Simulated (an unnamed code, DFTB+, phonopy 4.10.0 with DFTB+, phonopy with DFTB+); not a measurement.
# Sr3AsN (Pm-3m): cheap methods against DFT phonons

What does a cheap method lose on the vibrations of Sr3AsN (Pm-3m)?

Method: DFT LDA, scalar-relativistic, plane waves, PAW (first level), in the unnamed code.

Report form: the programs' logs are mostly left out.

## Step 1: Starting point

The structure is cubic, space group Pm-3m (No. 221). The conventional cell has a = 5.096 Å, b = 5.096 Å, c = 5.096 Å, α = 90.00°, β = 90.00°, γ = 90.00°. Nearest to Sr lie 2 N at 2.55 Å and 4 As at 3.60 Å and 8 Sr at 3.60 Å. Nearest to As lie 12 Sr at 3.60 Å. N has 6 Sr at 2.55 Å nearest. Farther neighbours and most contacts between anions are not listed.

## Step 2: A first look

A cheap run with smearing and empty bands tells whether the crystal has a gap, which sets the smearing width and the k meshes later on.

Contents of input.yaml:

```yaml
crystal:
  lattice:
    - [5.09566939, 0.0, 0.0]
    - [0.0, 5.09566939, 0.0]
    - [0.0, 0.0, 5.09566939]
  atoms:
    - { symbol: Sr, position: [0.0, 0.5, 0.5] }
    - { symbol: Sr, position: [0.5, 0.0, 0.5] }
    - { symbol: Sr, position: [0.5, 0.5, 0.0] }
    - { symbol: As, position: [0.0, 0.0, 0.0] }
    - { symbol: "N", position: [0.5, 0.5, 0.5] }
kpoints:
  mp_grid: { grid: [4, 4, 4] }
hamiltonian:
  xc: lda
scf:
  occupations: { method: gaussian, width: 0.1 }
output:
  forces: true
  stress: true
  eigenvalues: true
```

On the command line:

```bash
> dft run input.yaml --threads 2 --pin off --max-ram 5120MiB --backend cpu --events-out ev --progress --plain --runs-dir out
```

The job ended after 2 s (2 threads of Intel Xeon Platinum 8488C (Sapphire Rapids), shared host; peak memory 0.42 GiB; 2.8 s of CPU time).

Worked out from the results:

| Quantity | Value |
| --- | --- |
| pressure | -3.303 GPa |
| volume per atom | 26.46 Å³ |
| gap on the k-mesh | 0.3396 eV |

A gap of 0.34 eV opens on this mesh, so the crystal is taken as an insulator; the start stands at -3.3 GPa.

## Step 3: Relaxation

Harmonic phonons need atoms free of forces, and the cell at zero pressure is wanted, so the reference level first brings cell and atoms to rest.

input.yaml, the sections that differ from step 2:

```yaml
kpoints:
  mp_grid: { grid: [6, 6, 6] }
scf:
  occupations: { method: gaussian, width: 0.02 }
relax:
  adjacent_minimum: "off"
  f_tol: 0.005
  max_steps: 80
  cell: { stress_tol: 0.05 }
# crystal, hamiltonian, output: as in step 2
```

Run time: 12 s. Hardware: 2 threads; peak memory 0.48 GiB.

Step by step:

| step | energy less that of the first step (eV) | largest force component (eV/Å) | pressure (GPa) | volume (Å³) |
| --- | --- | --- | --- | --- |
| 1 | 0.0000 | 0.0000 | -3.31 | 132.31 |
| 2 | -0.0622 | 0.0000 | 2.59 | 118.83 |
| 3 | -0.0972 | 0.0000 | -0.25 | 124.39 |
| 4 | -0.0980 | 0.0000 | -0.02 | 123.89 |
| 5* | -0.0937 | 0.0000 | -0.06 | 123.89 |
| 6 | -0.0938 | 0.0000 | 0.00 | 123.75 |
| 7* | -0.0937 | 0.0000 | 0.00 | 123.75 |

Relaxation steps marked * repeat the geometry before them on a plane-wave basis chosen anew for their cell, so energy and pressure can jump there.

The run keeps the 48 symmetry operations that it works with, so distortions that break them were not tested.

```csv
"conventional cell, symmetrised",before,after,change
a (Å),5.096,4.983,-2.2 %
b (Å),5.096,4.983,-2.2 %
c (Å),5.096,4.983,-2.2 %
volume (Å³/atom),26.46,24.75,-6.5 %
```

The relaxed structure:

```cif
data_structure
_symmetry_space_group_name_H-M 'P 1'
_symmetry_Int_Tables_number 1
_cell_length_a 4.9833
_cell_length_b 4.9833
_cell_length_c 4.9833
_cell_angle_alpha 90.000
_cell_angle_beta 90.000
_cell_angle_gamma 90.000
_cell_volume 123.75
loop_
_atom_site_label
_atom_site_type_symbol
_atom_site_fract_x
_atom_site_fract_y
_atom_site_fract_z
_atom_site_occupancy
Sr1 Sr 0.00000 0.50000 0.50000 1
Sr2 Sr 0.50000 0.00000 0.50000 1
Sr3 Sr 0.50000 0.50000 0.00000 1
As4 As 0.00000 0.00000 0.00000 1
N5 N 0.50000 0.50000 0.50000 1
```

Worked out from the results:

```yaml
pressure: -0.002535 GPa
gap_on_the_k_mesh: 0.2788 eV
volume_per_atom: 24.75 Å³
```

## Step 4: Tight relaxation

Linear response wants forces and stress near zero, so the relaxation is tightened. Mesh or smearing change with it, which can move the cell a little.

Contents of input.yaml:

```yaml
crystal:
  lattice:
    - [4.9833284701, 0.0, 0.0]
    - [0.0, 4.9833284701, 0.0]
    - [0.0, 0.0, 4.9833284701]
  atoms:
    - { symbol: Sr, position: [0.0, 0.5, 0.5] }
    - { symbol: Sr, position: [0.5, 0.0, 0.5] }
    - { symbol: Sr, position: [0.5, 0.5, 0.0] }
    - { symbol: As, position: [0.0, 0.0, 0.0] }
    - { symbol: "N", position: [0.5, 0.5, 0.5] }
kpoints:
  mp_grid: { grid: [6, 6, 6] }
hamiltonian:
  xc: lda
scf:
  occupations: { method: fixed }
output:
  forces: true
  stress: true
  eigenvalues: true
relax:
  adjacent_minimum: "off"
  f_tol: 0.001
  max_steps: 60
  cell: { stress_tol: 0.01 }
```

Wall time 4.3 s (2 threads); peak memory 0.43 GiB; 7.3 s of CPU time.

Little changed from the start: no atom moved by 0.005 Å and no cell edge by 0.1 %.

Worked out from the results:

| Quantity | Value |
| --- | --- |
| pressure | -0.002540 GPa |

The pressure is down to 0.003 GPa, small enough for phonons.

## Step 5: Linear response in the unnamed code

Linear response needs no supercell and no finite shift, so it serves as the reference. The response to a field is asked too, for the Born charges and infrared strengths. Its interpolated bands hold the LO-TO term, so only solved modes are compared with the displaced cells.

input.yaml, the sections that differ from step 4:

```yaml
output:
  eigenvalues: true
phonons:
  method: dfpt
  dielectric: true
  rigid_motions: translations
  qmesh: [2, 2, 2]
  temperatures: { t_max: 1000, t_step: 50 }
  qpath:
    path:
      - [[0.0, 0.0, 0.0], [0.0, 0.5, 0.0], [0.5, 0.5, 0.0], [0.0, 0.0, 0.0], [0.5, 0.5, 0.5], [0.0, 0.5, 0.0]]
      - [[0.5, 0.5, 0.5], [0.5, 0.5, 0.0]]
    npoints: 12
# crystal, kpoints, hamiltonian, scf: as in step 4
# relax: removed
```

Elapsed: 4 min, on 2 threads; peak memory 1.5 GiB; 7.7 min of CPU time.

Worked out from the results:

- sum-rule residual before enforcement: 1.14e-4 eV/Å²
- miss of the charge sum rule: 0.002186 e
- estimated error of the dielectric tensor: 0.07892
- estimated error of the Born charges: 0.09593 e
- lowest frequency on the path: -50.36 cm⁻¹
- share of modes beyond 3i cm⁻¹ on the dense interpolated mesh: 0.0551
- highest optical zone-centre mode (no LO-TO term): 271.4 cm⁻¹
- lowest optical zone-centre mode: 49.31 cm⁻¹
- mean high-frequency dielectric constant: 10.38
- largest Born charge in size (third of the trace): 4.643 e
- mean static dielectric constant: 65.12
- highest mode moved by the LO-TO term: 371.9 cm⁻¹
- lowest mode on the q mesh (acoustic ones at the zone centre apart): -50.36 cm⁻¹

Frequencies (cm⁻¹) at each irreducible wavevector; negative means imaginary. Frequencies by wavevector:

```csv
q (fractions),star,mode 1,mode 2,mode 3,mode 4,mode 13,mode 14,mode 15
0 0 0,1,0,0,0,49.31,271.4,271.4,271.4
0 0 -0.5,3,40.47,40.47,63.34,72.87,297.9,297.9,453.6
0 -0.5 -0.5,3,-50.36,67.9,67.9,75.9,312.2,423.9,423.9
-0.5 -0.5 -0.5,1,-48.41,-48.41,-48.41,82.31,440.1,440.1,440.1
```

No LO-TO term; unit eigenvectors of the mass-weighted matrix. The modes at Γ (shares of kinetic energy by element, %):

```csv
mode,frequency (cm⁻¹),symmetry,Sr %,As %,N %
1,0.0,T1u,75,21,4
2,0.0,T1u,75,21,4
3,0.0,T1u,75,21,4
4,49.3,T2u,100,0,0
5,49.3,T2u,100,0,0
6,49.3,T2u,100,0,0
7,60.4,T1u,26,74,0
8,60.4,T1u,26,74,0
9,60.4,T1u,26,74,0
10,166.5,T1u,86,4,10
11,166.5,T1u,86,4,10
12,166.5,T1u,86,4,10
13,271.4,T1u,14,1,86
14,271.4,T1u,14,1,86
15,271.4,T1u,14,1,86
```

Displacements in mode 4 (49.3 cm⁻¹), the largest set to 1:
```
Sr1  0.00  1.00  0.16
Sr2 -0.17  0.00 -0.16
Sr3  0.17 -1.00  0.00
As4  0.00  0.00  0.00
N5   0.00  0.00  0.00
```

Displacements in mode 7 (60.4 cm⁻¹), the largest set to 1:
```
Sr1  0.00  0.15 -0.38
Sr2  0.00  0.05 -0.38
Sr3  0.00  0.15 -0.13
As4  0.00 -0.40  1.00
N5   0.00 -0.07  0.16
```

Transverse modes. Infrared lines, with heights relative to the strongest:

| position (cm⁻¹) | label | IR intensity ((D/Å)²/amu), degenerate modes summed, relative |
| --- | --- | --- |
| 49 | T2u | 0.0 |
| 60 | T1u | 29 |
| 166 | T1u | 5.9 |
| 271 | T1u | 100 |

The lowest mode on the 2×2×2 mesh, acoustic ones at Γ apart, is imaginary, 50i cm⁻¹.

## Step 6: Forces on displaced supercells, DFTB+ GFN1-xTB

Moving one atom of a 2×2×2 supercell by 0.01 Å and reading all forces gives a row of force constants; symmetry keeps the number of cells small. Extended tight binding keeps a minimal basis and fitted matrix elements, to save cost against DFT; its parameters were fitted to molecules.

This step: GFN1-xTB tight binding, periodic (DFTB+ 25.1).

Contents of forces.py:

```python
import os
import numpy as np
from ase.io import read, write
from ase.units import Rydberg
from ase.calculators.dftb import Dftb
from glob import glob

def calculator(label):
    return Dftb(label=label, directory=label, kpts={'size': (3, 3, 3), 'gamma': True}, Hamiltonian_='xTB', Hamiltonian_Method='GFN1-xTB', Hamiltonian_SCCTolerance=1e-8, Hamiltonian_MaxSCCIterations=200, Hamiltonian_Filling='Fermi { Temperature [K] = 300 }', Hamiltonian_Mixer='Broyden { MixingParameter = 0.1 }')

forces = []
for name in sorted(glob('POSCAR-*')):
    atoms = read(name, format='vasp')
    atoms.calc = calculator(name.replace('POSCAR', 'disp'))
    forces.append(atoms.get_forces())
    print(name, 'energy', round(atoms.get_potential_energy(), 6), 'eV  largest force', round(float(abs(forces[-1]).max()), 5), 'eV/A', flush=True)
np.save('forces.npy', np.array(forces))
```

Contents of POSCAR:

```
Sr As N 
 1.0000000000000000
     4.9833284701000000    0.0000000000000000    0.0000000000000000
     0.0000000000000000    4.9833284701000000    0.0000000000000000
     0.0000000000000000    0.0000000000000000    4.9833284701000000
 Sr  As  N  
   3   1   1
Direct
  0.0000000000000000  0.4999999999999999  0.4999999999999999
  0.4999999999999999  0.0000000000000000  0.4999999999999999
  0.4999999999999999  0.4999999999999999  0.0000000000000000
  0.0000000000000000  0.0000000000000000  0.0000000000000000
  0.4999999999999999  0.4999999999999999  0.4999999999999999
```

Contents of displace.py:

```python
import phonopy
from phonopy.interface.calculator import read_crystal_structure, write_supercells_with_displacements
cell, info = read_crystal_structure('POSCAR', interface_mode='vasp')
ph = phonopy.Phonopy(cell, supercell_matrix=[2, 2, 2], primitive_matrix='P')
ph.generate_displacements(distance=0.01)
write_supercells_with_displacements('vasp', ph.supercell, ph.supercells_with_displacements)
ph.save('phonopy_disp.yaml')
print(len(ph.supercells_with_displacements), 'displaced supercells of', len(ph.supercell), 'atoms')
```

On the command line:

```bash
> python displace.py
> OMP_NUM_THREADS=2 python forces.py
```

The largest force components lie between 0.015 and 0.077 eV/Å.

## Step 7: Force constants by phonopy, DFTB+ GFN1-xTB

Forces over shifts give the constants, symmetry fills in the rest, and the drift of the forces is removed so that the acoustic modes vanish at Γ. Only wavevectors that fit the supercell are exact.

Contents of phonons.py:

```python
import numpy as np
import phonopy

ph = phonopy.load('phonopy_disp.yaml', produce_fc=False, is_nac=False)
f = np.load('forces.npy')
ph.forces = f - f.mean(axis=1, keepdims=True)
ph.produce_force_constants()
ph.symmetrize_force_constants()
ph.run_mesh([2, 2, 2], is_gamma_center=True)
m = ph.get_mesh_dict()
for q, w, x in zip(m['qpoints'], m['weights'], m['frequencies']):
    print('q', np.round(q, 4), 'weight', w, 'THz', np.round(x, 3))
ph.run_mesh([15, 15, 15], is_gamma_center=True)
ph.run_thermal_properties(temperatures=[100, 300], cutoff_frequency=0.05)
for t, F, S, C in zip(*ph.thermal_properties.thermal_properties):
    print(f'T {t:.0f} K  F {F:.3f} kJ/mol  S {S:.3f} J/K/mol  Cv {C:.3f} J/K/mol')
```

On the command line:

```bash
> python phonons.py
```

Worked out from the results:

```yaml
share_of_modes_beyond_3i_cm_minus1_on_the_dense_interpolated_mesh: 0
mean_frequency: 154.1 cm⁻¹
debye_temperature_second_moment: 334 K
logarithmic_mean_frequency: 128.5 cm⁻¹
lowest_frequency_on_the_path: 0 cm⁻¹
highest_optical_zone_centre_mode_no_lo_to_term: 263.9 cm⁻¹
lowest_optical_zone_centre_mode: 50.11 cm⁻¹
lowest_mode_on_the_q_mesh_acoustic_ones_at_the_zone_centre_apart: 31.01 cm⁻¹
zero_point_energy_per_atom: 28.66 meV
heat_capacity_at_300_k: 23.51 J/(mol atoms K)
vibrational_entropy_at_300_k: 37.78 J/(mol atoms K)
```

No LO-TO term; unit eigenvectors of the mass-weighted matrix. The modes at Γ (shares of kinetic energy by element, %):

```csv
mode,frequency (cm⁻¹),symmetry,Sr %,As %,N %
1,0.0,T1u,75,21,4
2,0.0,T1u,75,21,4
3,0.0,T1u,75,21,4
4,50.1,T1u,23,77,0
5,50.1,T1u,23,77,0
6,50.1,T1u,23,77,0
7,89.5,T2u,100,0,0
8,89.5,T2u,100,0,0
9,89.5,T2u,100,0,0
10,185.2,T1u,85,1,15
11,185.2,T1u,85,1,15
12,185.2,T1u,85,1,15
13,263.9,T1u,18,1,81
14,263.9,T1u,18,1,81
15,263.9,T1u,18,1,81
```

Frequencies (cm⁻¹) at each irreducible wavevector; negative means imaginary. Frequencies by wavevector:

```csv
q (fractions),star,mode 1,mode 2,mode 3,mode 4,mode 13,mode 14,mode 15
0 0 0,1,0,0,0,50.11,263.9,263.9,263.9
-0.5 0 0,3,61.15,61.15,67.13,67.13,269.7,269.7,395.6
-0.5 -0.5 0,3,31.01,70.04,79.6,79.6,275.9,342.9,342.9
-0.5 -0.5 -0.5,1,37.17,37.17,37.17,74.85,335.3,335.3,335.3
```

Phonopy, no LO-TO term. Phonon branches along the path, in cm⁻¹:

| point | branch 1 | branch 2 | branch 3 | branch 4 | branch 12 | branch 13 | branch 14 | branch 15 |
| --- | --- | --- | --- | --- | --- | --- | --- | --- |
| Γ | 0 | 0 | 0 | 50 | 185 | 264 | 264 | 264 |
| halfway | 45 | 45 | 58 | 58 | 198 | 267 | 267 | 333 |
| X | 61 | 61 | 67 | 67 | 195 | 270 | 270 | 396 |
| halfway | 60 | 66 | 71 | 87 | 214 | 273 | 307 | 370 |
| M | 31 | 70 | 80 | 80 | 226 | 276 | 343 | 343 |
| halfway | 58 | 59 | 72 | 73 | 209 | 270 | 320 | 320 |
| Γ | 0 | 0 | 0 | 50 | 185 | 264 | 264 | 264 |
| halfway | 61 | 61 | 67 | 73 | 220 | 313 | 313 | 314 |
| R | 37 | 37 | 37 | 75 | 255 | 335 | 335 | 335 |
| halfway | 57 | 67 | 71 | 71 | 228 | 306 | 307 | 355 |
| X | 61 | 61 | 67 | 67 | 195 | 270 | 270 | 396 |
| jump to R | 37 | 37 | 37 | 75 | 255 | 335 | 335 | 335 |
| halfway | 34 | 67 | 67 | 72 | 241 | 306 | 339 | 339 |
| M | 31 | 70 | 80 | 80 | 226 | 276 | 343 | 343 |

The phonon density of states has structure finer than the step of the table below, so its rows give means over 10 cm⁻¹, whole bins alone (the curve runs from -10 to 415 cm⁻¹). Peaks (cm⁻¹: height): As 75.5: 0.128; N 276.0: 0.0627, 294.7: 0.0476, 313.4: 0.0337, 337.5: 0.0403; Sr 64.8: 0.0670, 126.3: 0.0455, 169.1: 0.101, 217.2: 0.0253.

Phonopy on the run's constants, 11x11x11 mesh, Gaussian sigma 3.0 cm-1. Table of phonon density of states by wavenumber; means over each step; values in 1/cm⁻¹/cell:

```csv
wavenumber (cm⁻¹),As,N,Sr
0,4.0e-5,7.6e-6,1.5e-4
10,3.9e-5,5.9e-6,1.3e-4
20,2.9e-4,4.9e-5,9.3e-4
30,8.5e-4,1.1e-4,0.00588
40,0.00252,2.4e-4,0.0222
50,0.0111,3.9e-4,0.0349
60,0.0556,5.9e-4,0.0600
70,0.114,6.0e-4,0.0632
80,0.0900,5.3e-4,0.0541
90,0.0225,2.8e-4,0.0531
100,0.00213,1.9e-4,0.0519
110,1.2e-4,2.0e-4,0.0396
120,7.9e-5,1.8e-4,0.0359
130,5.5e-5,2.3e-4,0.0416
140,2.3e-5,2.1e-4,0.0358
150,3.0e-5,2.5e-4,0.0485
160,1.4e-4,0.00126,0.0760
170,2.5e-4,0.00347,0.0978
180,2.0e-4,0.00418,0.0577
190,5.3e-5,9.3e-4,0.0108
200,3.4e-5,7.3e-4,0.0179
210,1.2e-5,9.5e-4,0.0235
220,0,7.7e-4,0.0244
230,0,4.9e-4,0.0157
240,0,2.0e-4,0.00801
250,0,4.7e-5,0.00346
260,1.6e-5,0.00338,9.2e-4
270,7.4e-5,0.0335,0.00519
280,5.2e-5,0.0340,0.00460
290,4.3e-5,0.0270,0.00204
300,5.2e-5,0.0234,0.00154
310,4.2e-5,0.0227,7.9e-4
320,4.3e-5,0.0212,5.6e-4
330,6.3e-5,0.0336,4.5e-4
340,7.3e-5,0.0354,2.8e-4
350,3.9e-5,0.0195,1.5e-4
360,2.0e-5,0.0126,1.2e-4
370,1.1e-5,0.00850,9.5e-5
380,4.0e-6,0.00509,5.5e-5
390,0,0.00291,3.6e-5
400,0,2.4e-4,3.3e-6
410,0,0,0
```

Harmonic thermodynamic functions per atom, summed over the density of states scaled to three modes an atom; melting is ignored. Thermodynamic functions:

```csv
T (K),F_vib (meV/atom),S (J/mol-atom/K),C_V (J/mol-atom/K)
0,28.66,0,0
50,27.75,5.598,9.716
100,22.39,14.85,16.89
200,-0.6,28.52,22.01
300,-35.23,37.78,23.51
400,-78.09,44.64,24.11
500,-127.3,50.05,24.4
600,-181.5,54.52,24.56
700,-240,58.31,24.66
800,-302.2,61.61,24.73
900,-367.6,64.53,24.77
1000,-435.9,67.14,24.8
```

The highest mode goes from 454 cm⁻¹ in the first level to 396 cm⁻¹ in the same cell, which was relaxed with LDA and not with GFN1-xTB. The imaginary modes of the first level are gone.

## Step 8: The two compared: unnamed-code LDA and DFTB+ GFN1-xTB

Modes are matched by rank at each shared wavevector, so modes of unlike symmetry can be paired where their order differs.

Numbers from this step:

```yaml
root_mean_square_difference: 41.24 cm⁻¹
largest_difference: 104.7 cm⁻¹
```

The 12 of 57 modes that differ most. Frequencies side by side:

| q (reciprocal lattice) | mode | unnamed-code LDA (cm⁻¹) | DFTB+ GFN1-xTB (cm⁻¹) |
| --- | --- | --- | --- |
| 0 0 -0.5 | 15 | 453.6 | 395.6 |
| 0 -0.5 -0.5 | 1 | -50.36 | 31.01 |
| 0 -0.5 -0.5 | 13 | 312.2 | 275.9 |
| 0 -0.5 -0.5 | 14 | 423.9 | 342.9 |
| 0 -0.5 -0.5 | 15 | 423.9 | 342.9 |
| -0.5 -0.5 -0.5 | 1 | -48.41 | 37.17 |
| -0.5 -0.5 -0.5 | 2 | -48.41 | 37.17 |
| -0.5 -0.5 -0.5 | 3 | -48.41 | 37.17 |
| -0.5 -0.5 -0.5 | 9 | 129 | 172.1 |
| -0.5 -0.5 -0.5 | 13 | 440.1 | 335.3 |
| -0.5 -0.5 -0.5 | 14 | 440.1 | 335.3 |
| -0.5 -0.5 -0.5 | 15 | 440.1 | 335.3 |

Differences on the mesh leave out the acoustic modes at Γ and count each listed wavevector once.

The largest difference on the solved modes is 104.7 cm⁻¹, 23 % of the first level's highest frequency, between 440 and 335 cm⁻¹ as paired by rank.

## Step 9: The level's own cell, DFTB+ GFN1-xTB

A level has its own equilibrium cell, which is sought here; levels that aren't relaxed below take the first one's cell. 

Contents of relax.py:

```python
import os
import numpy as np
from ase.io import read, write
from ase.units import Rydberg
from ase.calculators.dftb import Dftb
from ase.constraints import FixSymmetry
from ase.optimize import BFGS
from ase.filters import FrechetCellFilter

def calculator(label):
    return Dftb(label=label, directory=label, kpts={'size': (6, 6, 6), 'gamma': True}, Hamiltonian_='xTB', Hamiltonian_Method='GFN1-xTB', Hamiltonian_SCCTolerance=1e-8, Hamiltonian_MaxSCCIterations=200, Hamiltonian_Filling='Fermi { Temperature [K] = 300 }', Hamiltonian_Mixer='Broyden { MixingParameter = 0.1 }')

atoms = read('POSCAR')
atoms.set_constraint(FixSymmetry(atoms))
atoms.calc = calculator('relax')
opt = BFGS(FrechetCellFilter(atoms), trajectory='relax.traj')
if not opt.run(fmax=0.002, steps=60):
    raise RuntimeError('relaxation not converged')
print('cell', atoms.cell.cellpar().round(4), 'volume per atom', round(atoms.get_volume() / len(atoms), 4))
atoms.set_constraint()
if not os.environ.get('OMPI_COMM_WORLD_RANK', '0').strip('0'):
    write('POSCAR_relaxed', atoms, format='vasp', direct=True, parallel=False)
```

POSCAR is that of step 6.

On the command line:

```bash
> OMP_NUM_THREADS=2 python relax.py
```

Step by step:

| step | energy less that of the first step (eV) | volume (Å³) |
| --- | --- | --- |
| 1 | 0.0000 | 123.75 |
| 2 | -0.0874 | 122.27 |
| 3 | -0.4680 | 108.45 |
| 4 | -0.5346 | 113.33 |
| 5 | -0.5447 | 111.87 |
| 6 | -0.5450 | 112.05 |

| conventional cell, symmetrised | before | after | change |
| --- | --- | --- | --- |
| a (Å) | 4.983 | 4.821 | -3.3 % |
| b (Å) | 4.983 | 4.821 | -3.3 % |
| c (Å) | 4.983 | 4.821 | -3.3 % |
| volume (Å³/atom) | 24.75 | 22.41 | -9.5 % |

Final coordinates:

```
Sr As N
1.0
     4.82100    0.00000    0.00000
     0.00000    4.82100    0.00000
     0.00000    0.00000    4.82100
Sr As N
3 1 1
Direct
  0.00000 0.50000 0.50000
  0.50000 0.00000 0.50000
  0.50000 0.50000 0.00000
  0.00000 0.00000 0.00000
  0.50000 0.50000 0.50000
```

Numbers from this step:

```yaml
volume_per_atom: 22.41 Å³
```

Its volume is 9.5 % below that of the first level.

## Step 10: Forces on displaced supercells, DFTB+ GFN1-xTB (own cell)

forces.py is that of step 6.

Contents of POSCAR:

```
Sr As N 
 1.0000000000000000
     4.8209968999999999    0.0000000000000000    0.0000000000000000
     0.0000000000000000    4.8209968999999999    0.0000000000000000
     0.0000000000000000    0.0000000000000000    4.8209968999999999
 Sr  As  N  
   3   1   1
Direct
  0.0000000000000000  0.5000000000000000  0.5000000000000000
  0.5000000000000000  0.0000000000000000  0.5000000000000000
  0.5000000000000000  0.5000000000000000  0.0000000000000000
  0.0000000000000000  0.0000000000000000  0.0000000000000000
  0.5000000000000000  0.5000000000000000  0.5000000000000000
```

displace.py is that of step 6.

On the command line:

```bash
> python displace.py
> OMP_NUM_THREADS=2 python forces.py
```

The largest force components lie between 0.023 and 0.17 eV/Å.

[end of part 1 of 2]

[Host names and launcher messages were left out of these logs when they were recorded.]

[Logs are printed without paths, hosts, clocks, repeated set-up lines and the standing remarks that a program may print on its own settings, such as how far it seeks lower states.]

[Hosts, paths, dates, database ids (printed as entryN), source tags and the programs' standing remarks are cut or masked in the printed files.]
